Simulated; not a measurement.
## V_O (0) in a 36-atom cell of SnO2 (P4_2/mnm)

Wanted: the geometry of V_O at charge 0 in SnO2 (P4_2/mnm), and the states that it brings. We take a cell of 36 host atoms with 1 O taken out.

Program: an electronic-structure code. Level of theory: plane-wave PAW DFT, r2SCAN; relaxation and single points of a defect supercell. Results are calculated unless marked as measured.

## 1. The starting structure

The cell holds 35 atoms: 12 Sn and 23 O. Its edges and angles: a = 6.728 Å, b = 6.728 Å, c = 9.602 Å, α = 90.0°, β = 90.0°, γ = 90.0°. It derives from SnO2 (space group P4_2/mnm). Nearest the centre at fractional (0.500, 0.694, 0.500): Sn14 at 2.06 Å, Sn27 at 2.07 Å, Sn16 at 2.07 Å, O18 at 2.61 Å, O33 at 2.92 Å, O22 at 2.92 Å, O21 at 2.92 Å, O34 at 2.92 Å.

Structure file:

```xyz
35
Lattice="4.7578 4.7578 0.0000 -4.7578 4.7578 0.0000 0.0000 0.0000 9.6020" Properties=species:S:1:pos:R:3 pbc="T T T"
Sn   -2.3789    2.3789    1.6003
Sn    2.3789    2.3789    1.6003
Sn    0.0000    0.0000    0.0000
Sn    0.0000    4.7578    0.0000
O    -3.8345    3.8345    1.6003
O     0.9233    3.8345    1.6003
O    -0.9233    0.9233    1.6003
O    -0.9233    5.6810    1.6003
O     1.4556    1.4556    0.0000
O     1.4556    6.2134    0.0000
O    -1.4556    3.3022    0.0000
O     3.3022    3.3022    0.0000
Sn   -2.3789    2.3789    4.8010
Sn    2.3789    2.3789    4.8010
Sn    0.0000    0.0000    3.2007
Sn    0.0000    4.7578    3.2007
O    -3.8345    3.8345    4.8010
O     0.9233    3.8345    4.8010
O    -0.9233    0.9233    4.8010
O     1.4556    1.4556    3.2007
O     1.4556    6.2134    3.2007
O    -1.4556    3.3022    3.2007
O     3.3022    3.3022    3.2007
Sn   -2.3789    2.3789    8.0017
Sn    2.3789    2.3789    8.0017
Sn    0.0000    0.0000    6.4014
Sn    0.0000    4.7578    6.4014
O    -3.8345    3.8345    8.0017
O     0.9233    3.8345    8.0017
O    -0.9233    0.9233    8.0017
O    -0.9233    5.6810    8.0017
O     1.4556    1.4556    6.4014
O     1.4556    6.2134    6.4014
O    -1.4556    3.3022    6.4014
O     3.3022    3.3022    6.4014
```

Screening for the image-charge correction: ε∞ = (4.60, 4.60, 4.91), ε0 = (13.48, 13.48, 10.42), from a response run on this crystal (DFPT, PBEsol) at that run's own cell.

The cell's shortest repeat is 6.7 Å.

## 2. Relaxation, r2SCAN

Random displacements of about 0.05 Å break the site symmetry at the start, so that the relaxation can reach a distorted minimum if there is one. Forces are taken at one point at (¼, ¼, ¼).

Input file q0.relax/input.yaml:

```yaml
crystal:
  lattice:
    - [4.75775154, 4.75775154, 0.0]
    - [-4.75775154, 4.75775154, 0.0]
    - [0.0, 0.0, 3.20068146]
  atoms:
    - { symbol: Sn, position: [0.0, 0.5, 0.5] }
    - { symbol: Sn, position: [0.5, 0.0, 0.5] }
    - { symbol: Sn, position: [0.0, 0.0, 0.0] }
    - { symbol: Sn, position: [0.5, 0.5, 0.0] }
    - { symbol: O, position: [0.0, 0.80594277, 0.5] }
    - { symbol: O, position: [0.5, 0.30594277, 0.5] }
    - { symbol: O, position: [0.0, 0.19405723, 0.5] }
    - { symbol: O, position: [0.5, 0.69405723, 0.5] }
    - { symbol: O, position: [0.30594277, 0.0, 0.0] }
    - { symbol: O, position: [0.80594277, 0.5, 0.0] }
    - { symbol: O, position: [0.19405723, 0.5, 0.0] }
    - { symbol: O, position: [0.69405723, 0.0, 0.0] }
  supercell: [1, 1, 3]
  defects: [{ vacancy: 19 }]
basis:
  ecutwfc: 500
  xc_grid: 2
hamiltonian:
  xc: r2scan
  pseudopotentials: { kind: paw, paw: { folder: soft_1 } }
kpoints:
  mp_grid: { grid: [1, 1, 1], shift: [0.25, 0.25, 0.25] }
scf:
  occupations: { method: fixed }
  max_iter: 100
output:
  forces: true
  charged_corrections: { epsilon: [4.6, 4.6, 4.91], static_epsilon: [13.48, 13.48, 10.42] }
relax:
  f_tol: 0.02
  max_steps: 80
  random_displacement: { amplitude: 0.05, seed: 939 }
checkpoint:
  write: "../q0.relax.run"
  compress: false
  write_wavefunctions: true
  write_every: 100000
```

The run is started by

```console
dft run input.yaml --threads 4 --pin off --max-ram 7536MiB --backend cpu --events-out ev --progress --plain --runs-dir out
```

Numbers of over 12 decimals in the logs are rounded to 6 here.

Log:

```text
[... repeated set-up lines and file paths are left out, and long positions are rounded to six places ...]
Engine: dft, aarch64-unknown-linux-gnu
Pseudopotentials: kind: paw
Pseudopotential: Sn, paw, valence charge 14, recommended cutoff 500 eV (meta_gga), soft_1/Sn.paw
Pseudopotential: O, paw, valence charge 6, recommended cutoff 500 eV (meta_gga), soft_1/O.paw
Functional definition: r2SCAN
  parameter k0 = 0.174
  parameter k1 = 0.065
  parameter a1 = 4.9479
  exchange = r2scan_x(k0 = k0, k1 = k1, a1 = a1)
  correlation = r2scan_c
Crystal: 35 atoms, lattice volume = 434.708 Å³
Basis set: ecut = 500 eV, 11099 PW (Γ), exchange–correlation on 100×100×144 points (8 copies of the dense FFT grid, shifted against one another)
Bands: 188, of which v1, the nominal top of the filled ones, is band 153 counted from 1 (152 counted from 0)
Symmetry: 1 space group operations
k-points: 1
Non-local potential: Sn, projectors of the file, l = 0: 2, l = 1: 2, l = 2: 2, l = 3: 1
Non-local potential: O, projectors of the file, l = 0: 2, l = 1: 2, l = 2: 1
PAW form: soft (Blöchl's): semilocal exchange-correlation on the pseudo side does not see the compensation charge
PAW frozen core: Sn, regenerated for the run's functional (the file was generated under x = pbe(κ = 0.804, μ = 0.219515), c = pbe(β = 0.066725))
PAW frozen core: O, regenerated for the run's functional (the file was generated under x = pbe(κ = 0.804, μ = 0.219515), c = pbe(β = 0.066725))
PAW one-centre angular grid: Sn, 590 points (default); XC on 160 Gauss nodes
PAW one-centre angular grid: O, 302 points (default); XC on 160 Gauss nodes
Initial density: superposition of atomic densities (chi_scale 0.1, normalization cell, long waves kept (reshape's long-wave potential 0.32 eV rms))
Initial wavefunctions: pseudopotential atomic-orbital guess
Functional: x = r2scan, c = r2scan; τ floored in thin density (d = 2e-4 eV/Å³)
SCF iter   1: F=—  HF=-85545.262571 eV  |F-HF|=—  |Δ(HF+E_count)|=         —  Δρ=7.97e-2  dr2=2.23e1  dr2_τ=2.87e0  ethr=3.10e-3  ⟨swp⟩=4.0  Hψ=598  notcnv=0  defer=33
preconditioner: auto → Resta (q_TF=auto, 2.573 Å⁻¹)  ε∞=3.2  [insulator: Δε(μ)=2.104 eV  Ē_g=20.908 eV  n_scr=122 (ndim 8)  ℏωp=31.2 eV  f_vac=0.000  ε∞_Penn≈3.2]
SCF iter   2: F=—  HF=-85543.311790 eV  |F-HF|=—  |Δ(HF+E_count)|=    1.95e0  Δρ=3.95e-2  dr2=3.78e0  dr2_τ=3.59e-1  ethr=3.10e-3  ⟨swp⟩=2.0  Hψ=302  notcnv=0  defer=30
SCF iter   3: F=—  HF=-85544.039800 eV  |F-HF|=—  |Δ(HF+E_count)|=   7.28e-1  Δρ=1.28e-2  dr2=5.85e-1  dr2_τ=4.52e-2  ethr=1.23e-3  ⟨swp⟩=3.0  Hψ=317  notcnv=0  defer=33
SCF iter   4: F=—  HF=-85544.089957 eV  |F-HF|=—  |Δ(HF+E_count)|=   5.02e-2  Δρ=2.74e-3  dr2=1.82e-2  dr2_τ=2.61e-3  ethr=1.91e-4  ⟨swp⟩=3.0  Hψ=359  notcnv=0  defer=33
SCF iter   5: F=—  HF=-85544.097790 eV  |F-HF|=—  |Δ(HF+E_count)|=   7.83e-3  Δρ=8.65e-4  dr2=2.27e-3  dr2_τ=2.75e-4  ethr=5.93e-6  ⟨swp⟩=2.0  Hψ=234  notcnv=0  defer=33
SCF iter   6: F=—  HF=-85544.097718 eV  |F-HF|=—  |Δ(HF+E_count)|=   7.18e-5  Δρ=4.49e-4  dr2=6.84e-4  dr2_τ=7.89e-5  ethr=7.43e-7  ⟨swp⟩=2.0  Hψ=257  notcnv=0  defer=33
SCF iter   7: F=—  HF=-85544.097682 eV  |F-HF|=—  |Δ(HF+E_count)|=   3.55e-5  Δρ=8.82e-5  dr2=2.81e-5  dr2_τ=1.45e-6  ethr=2.23e-7  ⟨swp⟩=2.0  Hψ=223  notcnv=0  defer=33
SCF iter   8: F=-85544.097685 eV  HF=-85544.097688 eV  |F-HF|=2.58e-6  |Δ(HF+E_count)|=   5.64e-6  Δρ=3.49e-5  dr2=4.22e-6  dr2_τ=4.54e-7  ethr=3.27e-9  ⟨swp⟩=5.0  Hψ=631  notcnv=0
SCF 1 converged in 8 iterations: F = -85544.097685 eV  dr2 = 4.22e-6
  greatest PAW one-centre occupation: 0.995 electrons in one spin orbital (limit 2), on the Sn atom at site 12 (counted from 0), in its partial waves of l = 2
relax step   1: F+E_penalty+E_count = -85544.09768525 eV  Δ(F+E_penalty+E_count) = +0.000e0 eV  max|allowed force component| = 1.612e0 eV/Å  Δτ_max = 0.0000 Å  (8 SCF iters, dr2 threshold 1.00e-5 eV, accepted)
[... the SCF cycles and remarks between the steps are left out from here to the last step ...]
relax step   2: F+E_penalty+E_count = -85544.70886622 eV  Δ(F+E_penalty+E_count) = -6.112e-1 eV  max|allowed force component| = 5.574e-1 eV/Å  Δτ_max = 0.1182 Å  (6 SCF iters, dr2 threshold 1.00e-4 eV, accepted)
relax step   3: F+E_penalty+E_count = -85544.79488655 eV  Δ(F+E_penalty+E_count) = -8.602e-2 eV  max|allowed force component| = 9.543e-2 eV/Å  Δτ_max = 0.0877 Å  (6 SCF iters, dr2 threshold 1.94e-5 eV, accepted)
relax step   4: F+E_penalty+E_count = -85544.80635432 eV  Δ(F+E_penalty+E_count) = -1.147e-2 eV  max|allowed force component| = 7.757e-2 eV/Å  Δτ_max = 0.0633 Å  (8 SCF iters, dr2 threshold 5.69e-7 eV, accepted)
SCF iter   1: F=—  HF=-85544.803842 eV  |F-HF|=—  |Δ(HF+E_count)|=         —  Δρ=1.79e-3  dr2=6.40e-3  dr2_τ=6.16e-2  ethr=1.17e-5  ⟨swp⟩=6.0  Hψ=427  notcnv=0  defer=33
SCF iter   2: F=—  HF=-85544.809214 eV  |F-HF|=—  |Δ(HF+E_count)|=   5.37e-3  Δρ=8.32e-4  dr2=1.35e-3  dr2_τ=9.97e-5  ethr=2.09e-6  ⟨swp⟩=3.0  Hψ=361  notcnv=0  defer=33
SCF iter   3: F=—  HF=-85544.809533 eV  |F-HF|=—  |Δ(HF+E_count)|=   3.19e-4  Δρ=2.69e-4  dr2=2.02e-4  dr2_τ=2.59e-5  ethr=4.42e-7  ⟨swp⟩=2.0  Hψ=315  notcnv=0  defer=33
SCF iter   4: F=—  HF=-85544.809635 eV  |F-HF|=—  |Δ(HF+E_count)|=   1.02e-4  Δρ=1.35e-4  dr2=6.30e-5  dr2_τ=7.84e-6  ethr=6.60e-8  ⟨swp⟩=2.0  Hψ=289  notcnv=0  defer=26
SCF iter   5: F=—  HF=-85544.809160 eV  |F-HF|=—  |Δ(HF+E_count)|=   4.75e-4  Δρ=2.81e-5  dr2=3.41e-6  dr2_τ=2.91e-7  ethr=2.06e-8  ⟨swp⟩=2.0  Hψ=250  notcnv=0  defer=26
SCF iter   6: F=—  HF=-85544.809161 eV  |F-HF|=—  |Δ(HF+E_count)|=   7.19e-7  Δρ=9.67e-6  dr2=2.84e-7  dr2_τ=3.02e-8  ethr=1.12e-9  ⟨swp⟩=2.0  Hψ=315  notcnv=0  defer=26
SCF iter   7: F=—  HF=-85544.809161 eV  |F-HF|=—  |Δ(HF+E_count)|=   2.35e-7  Δρ=6.92e-6  dr2=1.56e-7  dr2_τ=1.66e-8  ethr=3.27e-11  ⟨swp⟩=5.0  Hψ=686  notcnv=0
SCF iter   8: F=-85544.809161 eV  HF=-85544.809161 eV  |F-HF|=3.68e-9  |Δ(HF+E_count)|=   9.58e-9  Δρ=2.00e-6  dr2=1.43e-8  dr2_τ=1.23e-9  ethr=3.27e-11  ⟨swp⟩=5.0  Hψ=579  notcnv=0
SCF 5 converged in 8 iterations: F = -85544.809161 eV  dr2 = 1.43e-8
relax step   5: F+E_penalty+E_count = -85544.80916127 eV  Δ(F+E_penalty+E_count) = -2.807e-3 eV  max|allowed force component| = 1.770e-2 eV/Å  Δτ_max = 0.0193 Å  (8 SCF iters, accepted)
NSCF: frozen V_eff on 1 k-points
the band table was solved once a step of the walk had ended and its energy, with any forces and stress, was formed, with the checks that follow a solve (883 applications of the Hamiltonian). They found nothing against the state; [...]
iter 1 solved again at ethr=4.68e-12 eV; its pass at ethr=3.10e-3 eV (dr2=1.43e-8 eV) is discarded
SCF iter   1: F=—  HF=-85544.809161 eV  |F-HF|=—  |Δ(HF+E_count)|=         —  Δρ=2.00e-6  dr2=1.43e-8  dr2_τ=1.23e-9  ethr=4.68e-12  ⟨swp⟩=1.0  Hψ=525  notcnv=0
SCF iter   2: F=-85544.809161 eV  HF=-85544.809161 eV  |F-HF|=5.38e-10  |Δ(HF+E_count)|=  7.13e-10  Δρ=8.86e-7  dr2=2.77e-9  dr2_τ=2.64e-10  ethr=4.66e-12  ⟨swp⟩=4.0  Hψ=480  notcnv=0
SCF 6 converged in 2 iterations: F = -85544.809161 eV  dr2 = 2.77e-9
NSCF: frozen V_eff on 1 k-points
the band table was solved once a step of the walk had ended and its energy, with any forces and stress, was formed, with the checks that follow a solve (651 applications of the Hamiltonian). They found nothing against the state; [...]
SCF converged after 2 iterations
Free energy (F): -85544.809161 eV
Harris-Foulkes:  -85544.809161 eV  (|F-HF|=5.38e-10)
Internal energy: -85544.809161 eV  (E = F + TS)
E sigma→0 (E₀):  -85544.809161 eV
Fermi energy:    9.937788 eV
--- Per-component energies (eV) ---
  E_band       = -1016.507382
  E_kinetic    = 5952.858643
  E_local      = -19193.622385  (includes V_loc(G=0)·N_el)
  E_nonlocal   = 2934.655200
  E_hartree    = 8777.558332
  E_xc         = -3005.566800
  E_vxc        = -3352.245769  (∫ρ·V_xc dr)
  E_paw        = -56591.796568  (= ΣΔE_a)
  E_vpaw       = -5123.674183  (= ΣTr[D̂ρ^β])
  E_aug_tail   = 0.007136  (compensation charges beyond the density's cutoff)
  E_vtau       = 210.397178  (kinetic-family band-sum trace: ∫τ·v_τ [+ j·A + Jᵃ·Aᵃ] dr)
  E_ewald      = -24426.991927
  E_core_change = 8.089208  (= ΣΔE_core)
  E_smearing   = -0.000000  (= −TS)
  E_closure    = -0.000000  (closes the sum)
  Σ components = -85544.809161   (vs F -85544.809161, Δ=0.00e0)
--- Forces (eV/Å), atoms counted from 1 ---
  atom   1  Sn     0.00122858    -0.00151804     0.01153044
  atom   2  Sn     0.00511039     0.00097231     0.00987257
  atom   3  Sn    -0.00345749    -0.00107351     0.00659337
  atom   4  Sn     0.00424523     0.00480063     0.00052877
  atom   5  O      0.00194737     0.00138372     0.00085757
  atom   6  O     -0.00032383     0.00446779    -0.00143411
  atom   7  O      0.00228750     0.00049138    -0.00052117
  atom   8  O     -0.00804776     0.00093764    -0.01091978
  atom   9  O     -0.00114844    -0.00405741    -0.00492716
  atom  10  O     -0.00194309     0.00528168    -0.00221629
  atom  11  O      0.00170901    -0.00188721    -0.00086607
  atom  12  O     -0.00237389     0.00224192    -0.00409916
  atom  13  Sn     0.00394010     0.00579943    -0.00986557
  atom  14  Sn     0.01479865    -0.00379297    -0.00179095
  atom  15  Sn    -0.00237446    -0.00192277    -0.00333540
  atom  16  Sn    -0.01152234     0.01443675     0.00665414
  atom  17  O      0.00695486     0.01005302     0.00303832
  atom  18  O      0.00445999    -0.01543821     0.00786807
  atom  19  O     -0.00003549    -0.00184910     0.00236341
  atom  20  O     -0.00657103    -0.00782083     0.00079673
  atom  21  O      0.01298792     0.00652090    -0.00853454
  atom  22  O     -0.00624015    -0.01630685    -0.01375099
  atom  23  O     -0.00130185     0.00512184    -0.01769807
  atom  24  Sn     0.00004994    -0.00219188    -0.00287690
  atom  25  Sn     0.00229297     0.00340311    -0.00017009
  atom  26  Sn    -0.00240679    -0.00267382     0.00038726
  atom  27  Sn    -0.00185430     0.00804584    -0.00810014
  atom  28  O      0.00313524     0.00117464    -0.00461958
  atom  29  O      0.00294415     0.00139210     0.00200157
  atom  30  O     -0.00189539    -0.00036516    -0.00287013
  atom  31  O     -0.00540495    -0.00687247     0.00455864
  atom  32  O     -0.00412874    -0.01139030     0.00092640
  atom  33  O      0.00910205     0.00217803     0.01001841
  atom  34  O     -0.00582656    -0.00616755     0.01323771
  atom  35  O     -0.00752905     0.01279018     0.01720667
  max |Σ_I F_I| component: 6.16e-3 eV/Å
--- Band table (eV) ---
  k-point 0: bands = ["-12.8011", "-12.7930", "-12.7658", "-12.7547", [... 180 left out ...] "20.2336", "20.3561", "20.4066", "20.5249"]
--- Relaxed structure (5 steps of the walk, 5 accepted, 0 SCFs on fresh bases) ---
  F+E_penalty+E_count = -85544.80916127 eV   max|allowed force component| = 1.770e-2 eV/Å
  atoms:
    - { symbol: Sn, position: [0.000213, 0.500219, 0.166261] }
    - { symbol: Sn, position: [0.500957, 0.001816, 0.166256] }
    - { symbol: Sn, position: [0.000948, 0.001965, -0.000131] }
    - { symbol: Sn, position: [0.500487, 0.498338, -0.000158] }
    - { symbol: O, position: [0.001843, 0.805837, 0.165225] }
    - { symbol: O, position: [0.502170, 0.308441, 0.170487] }
    - { symbol: O, position: [-0.000273, 0.193999, 0.168174] }
    - { symbol: O, position: [0.499503, 0.695632, 0.165269] }
    - { symbol: O, position: [0.306684, 0.006761, 1.528552712086009e-5] }
    - { symbol: O, position: [0.806478, 0.498887, -0.000259] }
    - { symbol: O, position: [0.194528, 0.496394, 6.891704100348064e-5] }
    - { symbol: O, position: [0.695178, 0.003917, -0.000119] }
    - { symbol: Sn, position: [0.000532, 0.497723, 0.499953] }
    - { symbol: Sn, position: [0.500742, -0.008106, 0.499947] }
    - { symbol: Sn, position: [0.000757, -0.002412, 0.333211] }
    - { symbol: Sn, position: [0.500219, 0.506054, 0.337452] }
    - { symbol: O, position: [0.002395, 0.804484, 0.499892] }
    - { symbol: O, position: [0.502810, 0.298577, 0.499912] }
    - { symbol: O, position: [-0.000255, 0.192097, 0.499872] }
    - { symbol: O, position: [0.306281, -0.007496, 0.333166] }
    - { symbol: O, position: [0.806942, 0.504081, 0.334374] }
    - { symbol: O, position: [0.193632, 0.501092, 0.334011] }
    - { symbol: O, position: [0.695237, -0.009203, 0.333185] }
    - { symbol: Sn, position: [0.000899, 0.500367, 0.833510] }
    - { symbol: Sn, position: [0.500691, 0.002349, 0.833558] }
    - { symbol: Sn, position: [0.000637, -0.002205, 0.666652] }
    - { symbol: Sn, position: [0.500758, 0.507204, 0.662193] }
    - { symbol: O, position: [0.001926, 0.806011, 0.834523] }
    - { symbol: O, position: [0.501796, 0.308858, 0.829185] }
    - { symbol: O, position: [0.000967, 0.194291, 0.831781] }
    - { symbol: O, position: [0.499066, 0.695981, 0.835026] }
    - { symbol: O, position: [0.306197, -0.007010, 0.666455] }
    - { symbol: O, position: [0.807351, 0.503644, 0.665646] }
    - { symbol: O, position: [0.194111, 0.501717, 0.665576] }
    - { symbol: O, position: [0.695277, -0.007957, 0.666896] }
```

Elapsed: 31 s, on 4 threads of Arm Neoverse V2, shared host; peak memory 0.98 GiB; 2 min of CPU time.

Step by step:

| step | energy less that of the first step (eV) | largest force component (eV/Å) |
| --- | --- | --- |
| 1 | 0.0000 | 1.6119 |
| 2 | -0.6112 | 0.5574 |
| 3 | -0.6972 | 0.0954 |
| 4 | -0.7087 | 0.0776 |
| 5 | -0.7115 | 0.0177 |

The atoms that moved most (Å, from the sites as typed, ahead of the random displacement, the mean shift of all atoms taken out):

```csv
atom,dx,dy,dz,length
Sn27,-0.036,0.036,-0.042,0.066
O23,0.044,-0.040,-0.001,0.059
Sn16,-0.033,0.028,0.040,0.059
Sn14,0.036,-0.037,0.000,0.052
O35,0.038,-0.034,0.003,0.051
O18,0.043,-0.024,0.000,0.049
O9,-0.034,0.034,0.001,0.048
O20,0.032,-0.036,-0.001,0.048
```

The relaxed structure:

```xyz
35
Lattice="4.7578 4.7578 0.0000 -4.7578 4.7578 0.0000 0.0000 0.0000 9.6020" Properties=species:S:1:pos:R:3 pbc="T T T"
Sn   -2.3789    2.3809    1.5964
Sn    2.3748    2.3921    1.5964
Sn   -0.0048    0.0139   -0.0013
Sn    0.0102    4.7522   -0.0015
O    -3.8252    3.8427    1.5865
O     0.9217    3.8567    1.6370
O    -0.9243    0.9217    1.6148
O    -0.9331    5.6862    1.5869
O     1.4270    1.4913    0.0001
O     1.4634    6.2106   -0.0025
O    -1.4362    3.2872    0.0007
O     3.2888    3.3261   -0.0011
Sn   -2.3655    2.3706    4.8006
Sn    2.4210    2.3438    4.8005
Sn    0.0151   -0.0079    3.1995
Sn   -0.0278    4.7876    3.2402
O    -3.8161    3.8389    4.8000
O     0.9717    3.8128    4.8002
O    -0.9152    0.9127    4.7998
O     1.4929    1.4215    3.1991
O     1.4409    6.2375    3.2107
O    -1.4628    3.3053    3.2072
O     3.3515    3.2640    3.1993
Sn   -2.3763    2.3849    8.0034
Sn    2.3710    2.3933    8.0039
Sn    0.0135   -0.0075    6.4012
Sn   -0.0307    4.7956    6.3584
O    -3.8256    3.8440    8.0131
O     0.9180    3.8569    7.9619
O    -0.9198    0.9290    7.9868
O    -0.9369    5.6857    8.0180
O     1.4902    1.4235    6.3993
O     1.4450    6.2374    6.3916
O    -1.4635    3.3106    6.3909
O     3.3458    3.2701    6.4036
```

The largest force component ends at 0.0177 eV/Å, within the tolerance of 0.02 eV/Å. The energy fell by 0.71 eV, counted from the randomly displaced start.

The atoms nearest to the centre after the run:

```csv
atom,distance (Å)
Sn27,2.002
Sn14,2.004
Sn16,2.009
O18,2.661
O23,2.877
O20,2.881
O32,2.881
O35,2.883
O21,2.903
O34,2.905
O33,2.907
O22,2.911
```

(Part 1 of 2 ends here.)

[Logs are printed without paths, hosts, clocks, repeated set-up lines and the standing remarks that a program may print on its own settings, such as how far it seeks lower states.]

[Hosts, paths, dates, database ids (printed as entryN), source tags and the programs' standing remarks are cut or masked in the printed files.]

[A defect's name tells the site on which it was built; relaxed atoms can leave that site.]

[For some hosts the program warned that the k-mesh of the response run may be too coarse for force constants and the static dielectric constant; such warnings are not shown here.]
